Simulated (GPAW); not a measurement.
# AlP (F-43m): refractive index against wavelength

The refractive index of AlP (F-43m) below the direct gap (3.34 eV on the mesh) is read from one computed spectrum, n = √(Re ε).

Symmetry: F-43m, No. 216, cubic system. Conventional cell: a = 5.451 Å, b = 5.451 Å, c = 5.451 Å, α = 90.00°, β = 90.00°, γ = 90.00°. P on site c is surrounded by 4 Al at 2.36 Å. Al on site a has 4 P at 2.36 Å as nearest neighbours.

Method: GPAW 26.7.0, PBE, RPA, k-mesh 11×11×11, local fields up to 50 eV, Lorentzian half width 0.15 eV.

Launch of the response step: `OMP_NUM_THREADS=1 python df.py`. The run took 19 s, its band step included, on 1 thread of Intel(R) Xeon(R) Platinum 8488C (Sapphire Rapids), on a shared host.

```tsv
wavelength (nm)	photon energy E (eV)	n
1550	0.800	2.7930
1310	0.946	2.8063
1064	1.165	2.8309
850	1.459	2.8742
700	1.771	2.9356
633	1.959	2.9818
532	2.331	?
```

In the single-oscillator model n² − 1 = E₀E_d/(E₀² − E²), so 1/(n² − 1) = E₀/E_d − E²/(E₀E_d) is linear in E².

Working, on the rows shown:

| x = E² (eV²) | y = 1/(n² − 1) |
| --- | --- |
| 0.639837 | 0.14704 |
| 0.895757 | 0.145448 |
| 1.35784 | 0.142572 |
| 2.12762 | 0.137722 |
| 3.13716 | 0.131272 |
| 3.83641 | 0.126725 |

Means: x̄ = 1.9991, ȳ = 0.13846. Σ(x − x̄)(y − ȳ) = -0.05185, Σ(x − x̄)² = 8.164. Slope = -0.05185 / 8.164 = -0.006351; intercept = ȳ − slope · x̄ = 0.15116. Turned back into n, the line misses the rows shown by at most 0.00073.

Question: Fill in the last column of the withheld row.

Answer: At x = 5.4314 the line gives y = 0.11667, that is 3.0938. The run gave 3.1009, so the extrapolation is off by 0.0071, 2 % of the range in the table.

Refitted with all rows, the slope is -0.006447 and the intercept 0.15131. These give E₀ = √(intercept/−slope) = 4.84 eV and E_d = E₀/intercept = 32.0 eV; E₀ is 1.4 times the direct gap. The electronic limit at long wavelengths, without lattice vibrations, is n = √(1 + 1/intercept) = 2.758. The cell comes from an older database entry, whose edges can be off by a per cent or so. Excitons are left out; PBE gaps are as a rule too small. The values come from a sum over the points of one k-mesh and carry its error, which grows as the direct gap shrinks.

[Logs are printed without paths, hosts, clocks, repeated set-up lines and the standing remarks that a program may print on its own settings, such as how far it seeks lower states.]
